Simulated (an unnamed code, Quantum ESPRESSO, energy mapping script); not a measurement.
# Spin model of NiI2 from collinear orders

How strongly do the moments of NiI2 couple under PBE+U (6.6 eV), QE, GBRV? The plan is to run several orders and fit a Heisenberg model.

Calculated with Quantum ESPRESSO 7.5; PBE with U = 6.6 eV on Ni d, ortho-atomic projectors; plane waves, U on orthogonalised atomic orbitals unless named otherwise, collinear spin, no spin–orbit coupling.

The database entry behind the starting cell differs from later determinations by our own check (an axis about 0.9 % short against later determinations), so it need not match the best structure at ambient conditions.

## Step 1: The structure

Symmetry: R-3m, No. 166, trigonal system. Conventional cell: a = 3.892 Å, b = 3.892 Å, c = 19.634 Å, α = 90.00°, β = 90.00°, γ = 120.00°. Nearest to Ni lie 6 I at 2.78 Å. Nearest to I lie 3 Ni at 2.78 Å. Farther neighbours and most contacts between anions are not listed.

A Hubbard U penalises fractional filling of the shell. It raises the cost of virtual hops to the neighbours, so couplings that rest on such hops usually weaken. These runs use Quantum ESPRESSO.

## Step 2: Which atoms carry moments

One run in the crystal's own cell, under PBE with U = 4.8 eV on Ni d, ortho-atomic projectors, Quantum ESPRESSO with GBRV potentials, shows which elements keep a moment. Transition or f elements with 0.3 μB or more enter the spin model; moments induced on other atoms do not.

pw.in

```
&control
  calculation = 'scf'
  prefix = 'pw'
  outdir = './tmp/'
  pseudo_dir = './pseudo/'
  verbosity = 'low'
/
&system
  ibrav = 0
  nat = 3
  ntyp = 2
  ecutwfc = 45
  ecutrho = 360
  nbnd = 26
  occupations = 'smearing'
  smearing = 'fd'
  degauss = 0.00367493
  nspin = 2
  starting_magnetization(1) = 0.1111
/
&electrons
  conv_thr = 7.5e-09
  electron_maxstep = 120
  mixing_beta = 0.3
  mixing_mode = 'plain'
/
ATOMIC_SPECIES
  Ni 58.6934 Ni.upf
  I 126.9045 I.upf
CELL_PARAMETERS angstrom
  1.94600000 1.12352362 6.54466667
  -1.94600000 1.12352362 6.54466667
  0.00000000 -2.24704725 6.54466667
ATOMIC_POSITIONS crystal
  Ni 0.00000000 0.00000000 0.00000000
  I 0.25000000 0.25000000 0.25000000
  I 0.75000000 0.75000000 0.75000000
K_POINTS automatic
  7 7 7 0 0 0
HUBBARD {ortho-atomic}
U Ni-3d 4.8
```

The run is started by

```bash
$ OMP_NUM_THREADS=1 mpirun -n 4 pw.x -nk 4 -in pw.in > pw.out
```

What it wrote:

```text
Program PWSCF v.7.5 starts
[...]
unit-cell volume          =     579.3759 (a.u.)^3
     number of atoms/cell      =            3
[...]
number of electrons       =        32.00
     number of Kohn-Sham states=           26
     kinetic-energy cutoff     =      45.0000  Ry
     charge density cutoff     =     360.0000  Ry
     scf convergence threshold =      7.5E-09
[...]
Exchange-correlation= SLA  PW   PBE  PBE
[...]
Hubbard projectors: ortho-atomic
     Hubbard parameters of DFT+U (Dudarev formulation) in eV:
[...]
atomic species   magnetization
[...]
12 Sym. Ops., with inversion, found
[...]
number of k points=    44  Fermi-Dirac smearing, width (Ry)=  0.0037
[...]
Number of occupied Hubbard levels =    8.0000
     Atomic wfc used for Hubbard projectors are orthogonalized
[...]
iteration #  1     ecut=    45.00 Ry     beta= 0.30
[...]
Number of occupied Hubbard levels =    3.4237
     total energy              =    -464.31998016 Ry
     estimated scf accuracy    <      28.33099059 Ry
     total magnetization       =     2.79 Bohr mag/cell
     absolute magnetization    =     2.88 Bohr mag/cell
     iteration #  2     ecut=    45.00 Ry     beta= 0.30
[...]
total energy              =    -473.38213073 Ry
     estimated scf accuracy    <      21.22957262 Ry
     total magnetization       =     0.12 Bohr mag/cell
     absolute magnetization    =     0.21 Bohr mag/cell
     iteration #  3     ecut=    45.00 Ry     beta= 0.30
[...]
total energy              =    -473.73195616 Ry
     estimated scf accuracy    <       4.57980957 Ry
     total magnetization       =     0.35 Bohr mag/cell
     absolute magnetization    =     0.35 Bohr mag/cell
[...]
total energy              =    -474.49851038 Ry
[...]
iteration # 17     ecut=    45.00 Ry     beta= 0.30
[...]
total energy              =    -474.49851044 Ry
     estimated scf accuracy    <          9.3E-09 Ry
     total magnetization       =     2.00 Bohr mag/cell
     absolute magnetization    =     2.06 Bohr mag/cell
     iteration # 18     ecut=    45.00 Ry     beta= 0.30
[...]
Magnetic moment per site  (integrated on atomic sphere of radius R)
     atom   1 (R=0.166)  charge= 16.8459  magn=  1.4899
     atom   2 (R=0.166)  charge=  4.2646  magn=  0.1667
     atom   3 (R=0.166)  charge=  4.2646  magn=  0.1667
[...]
k =-0.2540-0.4399 0.1510 (  2946 PWs)   bands (ev):
[...]
k =-0.2540-0.7332 0.2014 (  2949 PWs)   bands (ev):
[...]
k =-0.2540 1.0265-0.1007 (  2963 PWs)   bands (ev):
[...]
k =-0.2540 0.7332-0.0503 (  2951 PWs)   bands (ev):
[...]
k =-0.2540 0.4399 0.0000 (  2950 PWs)   bands (ev):
[...]
k =-0.5080 1.1731-0.0503 (  2958 PWs)   bands (ev):
[...]
k =-0.5080 0.8798 0.0000 (  2974 PWs)   bands (ev):
[...]
k =-0.7620 1.3198 0.0000 (  2952 PWs)   bands (ev):
[...]
k = 0.0000 0.0000 0.1510 (  2949 PWs)   bands (ev):
[...]
[... cut ...]
[...]
------ SPIN DOWN ----------
          k = 0.0000 0.0000 0.0000 (  2931 PWs)   bands (ev):
[...]
k =-0.5080 1.1731-0.0503 (  2958 PWs)   bands (ev):
[...]
k = 0.0000 0.0000 0.1510 (  2949 PWs)   bands (ev):
[...]
k = 0.0000-0.5866 0.2517 (  2951 PWs)   bands (ev):
[...]
k =-0.0000 1.1731-0.0503 (  2963 PWs)   bands (ev):
[...]
k = 1.0160 0.5866-0.2517 (  2955 PWs)   bands (ev):
[...]
k = 1.0160 0.2933-0.2014 (  2958 PWs)   bands (ev):
[...]
k = 0.7620 0.4399-0.1510 (  2952 PWs)   bands (ev):
[...]
k = 0.0000 0.0000 0.3021 (  2954 PWs)   bands (ev):
[...]
k = 0.0000-0.2933 0.3524 (  2960 PWs)   bands (ev):
[...]
k =-0.2540-0.1466 0.4028 (  2957 PWs)   bands (ev):
[...]
k =-0.2540 1.3198 0.1510 (  2951 PWs)   bands (ev):
[...]
k = 1.2699 0.7332-0.2014 (  2951 PWs)   bands (ev):
[...]
k =-0.0000-0.0000 0.4531 (  2948 PWs)   bands (ev):
[...]
15.5276  16.8318
          k =-0.0000 1.7597 0.1510 (  2951 PWs)   bands (ev):
[...]
2.4409   3.2039   3.6798   4.7890   4.8236   5.2928   5.6509   7.4529
     7.8625  11.3809  12.3246  13.2937  13.5672  13.8116  14.3440  14.7326
    16.0808  16.5946
     the Fermi energy is     6.7092 ev
!    total energy              =    -474.49851046 Ry
     estimated scf accuracy    <          2.8E-10 Ry
     smearing contrib. (-TS)   =      -0.00000064 Ry
     internal energy E=F+TS    =    -474.49850981 Ry
     The total energy is F=E-TS. E is the sum of the following terms:
     one-electron contribution =    -377.40176978 Ry
     hartree contribution      =     200.19882313 Ry
     xc contribution           =    -132.39683876 Ry
     ewald contribution        =    -164.98006614 Ry
     Hubbard energy            =       0.08134174 Ry
     total magnetization       =     2.00 Bohr mag/cell
     absolute magnetization    =     2.06 Bohr mag/cell
     convergence has been achieved in  18 iterations
=------------------------------------------------------------------------------=
   JOB DONE.
=------------------------------------------------------------------------------=
```

Run time: 74 s. Hardware: 4 MPI ranks of Intel Xeon 6975P-C (Granite Rapids), shared host; peak memory 0.84 GiB.

Spin moment in the sphere by atom:

```csv
atom,spin moment in the sphere (μB)
Ni1,1.49
I2,0.17
I3,0.17
```

The run ends ferromagnetic; Ni carries the moments.

## Step 3: Parallel start in cell A (6 atoms)

The parallel order is the zero of energy for this cell and mesh.

The potential files are GBRV's for PBE; pw.x takes the functional from them.

pw.in

```
&control
  calculation = 'scf'
  prefix = 'pw'
  outdir = './tmp/'
  pseudo_dir = './pseudo/'
  verbosity = 'low'
/
&system
  ibrav = 0
  nat = 6
  ntyp = 2
  ecutwfc = 45
  ecutrho = 360
  nbnd = 47
  occupations = 'smearing'
  smearing = 'fd'
  degauss = 0.00367493
  nspin = 2
  starting_magnetization(1) = 0.1111
/
&electrons
  conv_thr = 1.5e-08
  electron_maxstep = 120
  mixing_beta = 0.3
  mixing_mode = 'plain'
/
ATOMIC_SPECIES
  Ni 58.6934 Ni.upf
  I 126.9045 I.upf
CELL_PARAMETERS angstrom
  -1.94600000 3.37057087 0.00000000
  -5.83800000 -3.37057087 0.00000000
  1.94600000 1.12352362 6.54466667
ATOMIC_POSITIONS crystal
  Ni 0.50000000 0.50000000 0.00000000
  Ni 0.00000000 0.00000000 0.00000000
  I 0.50000000 0.75000000 0.75000000
  I 0.00000000 0.25000000 0.75000000
  I 0.50000000 0.25000000 0.25000000
  I 0.00000000 0.75000000 0.25000000
K_POINTS automatic
  6 4 4 0 0 0
HUBBARD {ortho-atomic}
U Ni-3d 6.6
```

What it wrote:

```text
[banner, memory and clock lines left out]
Program PWSCF v.7.5 starts
[...]
unit-cell volume          =    1158.7518 (a.u.)^3
     number of atoms/cell      =            6
[...]
number of electrons       =        64.00
     number of Kohn-Sham states=           47
     kinetic-energy cutoff     =      45.0000  Ry
     charge density cutoff     =     360.0000  Ry
     scf convergence threshold =      1.5E-08
[...]
Exchange-correlation= SLA  PW   PBE  PBE
[...]
Hubbard projectors: ortho-atomic
     Hubbard parameters of DFT+U (Dudarev formulation) in eV:
[...]
atomic species   magnetization
[...]
4 Sym. Ops., with inversion, found
[...]
number of k points=    40  Fermi-Dirac smearing, width (Ry)=  0.0037
[...]
Number of occupied Hubbard levels =   16.0000
     Atomic wfc used for Hubbard projectors are orthogonalized
[...]
iteration #  1     ecut=    45.00 Ry     beta= 0.30
[...]
Number of occupied Hubbard levels =    8.2101
     total energy              =    -932.92131467 Ry
     estimated scf accuracy    <      47.01122190 Ry
     total magnetization       =     6.84 Bohr mag/cell
     absolute magnetization    =     7.13 Bohr mag/cell
     iteration #  2     ecut=    45.00 Ry     beta= 0.30
[...]
total energy              =    -946.33142798 Ry
     estimated scf accuracy    <      34.99429338 Ry
     total magnetization       =     0.18 Bohr mag/cell
     absolute magnetization    =     0.44 Bohr mag/cell
     iteration #  3     ecut=    45.00 Ry     beta= 0.30
[...]
total energy              =    -947.59855187 Ry
     estimated scf accuracy    <       6.18573651 Ry
     total magnetization       =     1.47 Bohr mag/cell
     absolute magnetization    =     1.48 Bohr mag/cell
     iteration #  4     ecut=    45.00 Ry     beta= 0.30
[...]
total energy              =    -948.49476086 Ry
     estimated scf accuracy    <       1.42973472 Ry
     total magnetization       =     4.00 Bohr mag/cell
     absolute magnetization    =     4.22 Bohr mag/cell
     iteration #  5     ecut=    45.00 Ry     beta= 0.30
[...]
total energy              =    -948.91854032 Ry
     estimated scf accuracy    <       0.32184729 Ry
     total magnetization       =     4.00 Bohr mag/cell
     absolute magnetization    =     4.07 Bohr mag/cell
     iteration #  6     ecut=    45.00 Ry     beta= 0.30
[...]
total energy              =    -948.92589769 Ry
     estimated scf accuracy    <       0.05474604 Ry
     total magnetization       =     4.00 Bohr mag/cell
     absolute magnetization    =     4.10 Bohr mag/cell
     iteration #  7     ecut=    45.00 Ry     beta= 0.30
[...]
total energy              =    -948.93967001 Ry
     estimated scf accuracy    <       0.01151873 Ry
     total magnetization       =     4.00 Bohr mag/cell
     absolute magnetization    =     4.12 Bohr mag/cell
     iteration #  8     ecut=    45.00 Ry     beta= 0.30
[...]
total energy              =    -948.94006428 Ry
     estimated scf accuracy    <       0.01117454 Ry
     total magnetization       =     4.00 Bohr mag/cell
     absolute magnetization    =     4.13 Bohr mag/cell
     iteration #  9     ecut=    45.00 Ry     beta= 0.30
[...]
total energy              =    -948.93998508 Ry
     estimated scf accuracy    <       0.00521665 Ry
     total magnetization       =     4.00 Bohr mag/cell
     absolute magnetization    =     4.12 Bohr mag/cell
     iteration # 10     ecut=    45.00 Ry     beta= 0.30
[...]
total energy              =    -948.94003613 Ry
     estimated scf accuracy    <       0.00148362 Ry
     total magnetization       =     4.00 Bohr mag/cell
     absolute magnetization    =     4.12 Bohr mag/cell
[...]
total energy              =    -948.94037521 Ry
[...]
total energy              =    -948.94039094 Ry
[...]
total energy              =    -948.94039815 Ry
[...]
iteration # 14     ecut=    45.00 Ry     beta= 0.30
[...]
total energy              =    -948.94039745 Ry
     estimated scf accuracy    <       0.00000338 Ry
     total magnetization       =     4.00 Bohr mag/cell
     absolute magnetization    =     4.11 Bohr mag/cell
     iteration # 15     ecut=    45.00 Ry     beta= 0.30
[...]
total energy              =    -948.94040216 Ry
     estimated scf accuracy    <       0.00000264 Ry
     total magnetization       =     4.00 Bohr mag/cell
     absolute magnetization    =     4.11 Bohr mag/cell
     iteration # 16     ecut=    45.00 Ry     beta= 0.30
[...]
total energy              =    -948.94040310 Ry
     estimated scf accuracy    <       0.00000028 Ry
[...]
-0.000  0.458  0.000  0.000  0.360
      -0.000  0.000  0.458  0.359  0.000
       0.000  0.000  0.359  0.746 -0.000
       0.000  0.360  0.000 -0.000  0.746
     Number of occupied Hubbard levels =   16.7475
 ------ SPIN UP ------------
          k = 0.0000 0.0000 0.0000 (  5887 PWs)   bands (ev):
   -98.8819 -98.8818 -59.3032 -59.3031 -59.2212 -59.2208 -59.2207 -59.2207
    -7.0526  -6.0259  -5.9280  -5.8064  -0.8884  -0.8875  -0.8548  -0.5290
    -0.2443  -0.2305   0.0434   0.0463   0.0469   0.1827   1.4948   1.5926
     1.9140   4.1522   4.2977   5.8270   5.8889   5.9385   5.9920   5.9921
     6.0587   6.0589   8.4460   9.8898  10.9566  10.9956  11.5349  12.7579
    12.7582  12.7776  12.9758  14.5995  15.0519  15.0522  15.4837
          k = 0.0000 0.0000 0.1487 (  5909 PWs)   bands (ev):
   -98.8819 -98.8818 -59.3032 -59.3031 -59.2212 -59.2208 -59.2207 -59.2207
    -6.9483  -6.1846  -5.9268  -5.8130  -0.8875  -0.8866  -0.8569  -0.5747
    -0.2104  -0.1923   0.0463   0.0469   0.0521   0.1825   1.6295   2.0007
     2.1089   3.8655   4.4192   4.9040   5.2923   5.7334   5.8588   5.8590
     6.1871   6.1873   8.9539  10.6572  11.1183  11.4757  12.0292  12.4157
    12.8820  12.8823  13.4614  14.2000  15.2244  15.2247  15.5784
          k =-0.0000 0.0000-0.2973 (  5902 PWs)   bands (ev):
[...]
13.1142  13.1208  14.1430  14.2460  14.9171  15.2821  15.3078
          k =-0.1250-0.0722 0.0496 (  5875 PWs)   bands (ev):
[...]
13.0611  13.1925  13.2155  14.3584  14.8589  15.2901  15.5871
          k =-0.1250-0.0722 0.1982 (  5910 PWs)   bands (ev):
[...]
13.2951  13.3312  13.8583  13.9995  14.3993  14.8270  15.2892
          k =-0.1250-0.0722-0.2478 (  5911 PWs)   bands (ev):
[...]
13.2534  13.6189  13.6208  14.0336  14.3491  14.7721  15.3531
          k =-0.1250-0.0722-0.0991 (  5890 PWs)   bands (ev):
[...]
12.6506  13.1486  13.3155  13.7856  15.0980  15.3367  15.5621
          k = 0.2500 0.1443-0.0991 (  5872 PWs)   bands (ev):
[...]
13.6006  13.6006  13.9031  13.9031  15.0412  15.0412  15.7735
          k = 0.2500 0.1443 0.0496 (  5903 PWs)   bands (ev):
[...]
13.2709  13.4594  13.5647  13.8838  14.6155  14.9091  15.8078
          k = 0.2500 0.1443-0.3965 (  5910 PWs)   bands (ev):
[...]
[... cut ...]
    13.3047  13.3261  13.9137  13.9207  14.0027  14.6304  15.0618
          k =-0.2083 0.0722 0.0496 (  5888 PWs)   bands (ev):
[...]
k =-0.2083 0.0722 0.1982 (  5909 PWs)   bands (ev):
[...]
k =-0.2083 0.0722-0.2478 (  5907 PWs)   bands (ev):
[...]
k =-0.2083 0.0722-0.0991 (  5892 PWs)   bands (ev):
[...]
k = 0.1667 0.2887-0.0991 (  5890 PWs)   bands (ev):
[...]
k = 0.1667 0.2887 0.0496 (  5899 PWs)   bands (ev):
[...]
k = 0.1667 0.2887-0.3965 (  5894 PWs)   bands (ev):
[...]
k =-0.1667 0.2887 0.0000 (  5910 PWs)   bands (ev):
[...]
k =-0.1667 0.2887 0.1487 (  5902 PWs)   bands (ev):
[...]
k =-0.1667 0.2887-0.2973 (  5912 PWs)   bands (ev):
[...]
k =-0.2917 0.2165 0.0496 (  5924 PWs)   bands (ev):
[...]
k =-0.2917 0.2165 0.1982 (  5908 PWs)   bands (ev):
[...]
k =-0.2917 0.2165-0.2478 (  5919 PWs)   bands (ev):
[...]
k =-0.2917 0.2165-0.0991 (  5905 PWs)   bands (ev):
[...]
k = 0.0833 0.4330-0.0991 (  5908 PWs)   bands (ev):
[...]
k = 0.0833 0.4330 0.0496 (  5919 PWs)   bands (ev):
[...]
k = 0.0833 0.4330-0.3965 (  5920 PWs)   bands (ev):
[...]
k = 0.2500-0.4330-0.0000 (  5916 PWs)   bands (ev):
[...]
k = 0.2500-0.4330 0.1487 (  5918 PWs)   bands (ev):
[...]
k = 0.2500-0.4330-0.2973 (  5912 PWs)   bands (ev):
[...]
k = 0.1250-0.5052 0.0496 (  5908 PWs)   bands (ev):
[...]
k = 0.1250-0.5052 0.1982 (  5916 PWs)   bands (ev):
[...]
k = 0.1250-0.5052-0.2478 (  5910 PWs)   bands (ev):
[...]
12.6523  12.6523  13.5975  13.5976  16.6356  16.6357  17.5291
          k = 0.1250-0.5052-0.0991 (  5906 PWs)   bands (ev):
[...]
12.8180  12.8180  13.4092  13.4092  16.3182  16.3182  16.7938
          k = 0.5000-0.2887-0.0991 (  5896 PWs)   bands (ev):
[...]
13.2994  13.2994  14.3027  14.3027  15.0276  15.0276  16.0859
          k = 0.5000-0.2887 0.0496 (  5910 PWs)   bands (ev):
[...]
12.5688  12.5688  13.6179  13.6179  16.4187  16.4187  17.3463
          k = 0.5000-0.2887-0.3965 (  5912 PWs)   bands (ev):
   -96.7553 -96.7552 -57.2025 -57.2024 -57.1773 -57.1772 -57.1769 -57.1769
    -5.7905  -5.7905  -5.5152  -5.5152   0.5798   0.5798   1.1462   1.1463
     1.3591   1.3592   2.0242   2.0242   2.0311   2.0311   4.2826   4.2826
     4.4321   4.4321   4.9079   4.9079   4.9479   4.9479   8.1012   8.1013
     8.2040   8.2041   8.7512   8.7512  11.0436  11.0436  11.7056  11.7056
    12.9282  12.9282  13.1198  13.1198  15.6967  15.6967  19.1583
     the Fermi energy is     6.8733 ev
!    total energy              =    -948.94040371 Ry
     estimated scf accuracy    <       0.00000001 Ry
     smearing contrib. (-TS)   =      -0.00000004 Ry
     internal energy E=F+TS    =    -948.94040368 Ry
     The total energy is F=E-TS. E is the sum of the following terms:
     one-electron contribution =    -753.80826243 Ry
     hartree contribution      =     399.42433232 Ry
     xc contribution           =    -264.78694774 Ry
     ewald contribution        =    -329.96013228 Ry
     Hubbard energy            =       0.19060646 Ry
     total magnetization       =     4.00 Bohr mag/cell
     absolute magnetization    =     4.11 Bohr mag/cell
     convergence has been achieved in  18 iterations
```

The job ended after 2 min (4 MPI ranks; peak memory 1.4 GiB; 8 min of CPU time).

Spin moment in the sphere by atom:

```csv
atom,spin moment in the sphere (μB)
Ni1,1.59
Ni2,1.59
I3,0.13
I4,0.13
I5,0.13
I6,0.13
```

The run ends ferromagnetic.

(Continued in part 2 of 3.)

[Logs and program files are shortened in this print: banners, set-up blocks, solver, clock and traceback lines can be left out without a mark of their own.]

[Logs are printed without paths, hosts, clocks, repeated set-up lines and the standing remarks that a program may print on its own settings, such as how far it seeks lower states.]

[Hosts, paths, dates, database ids (printed as entryN), source tags and the programs' standing remarks are cut or masked in the printed files.]

[Where a cell is said to come from a database of computed structures, the database is the Materials Project.]
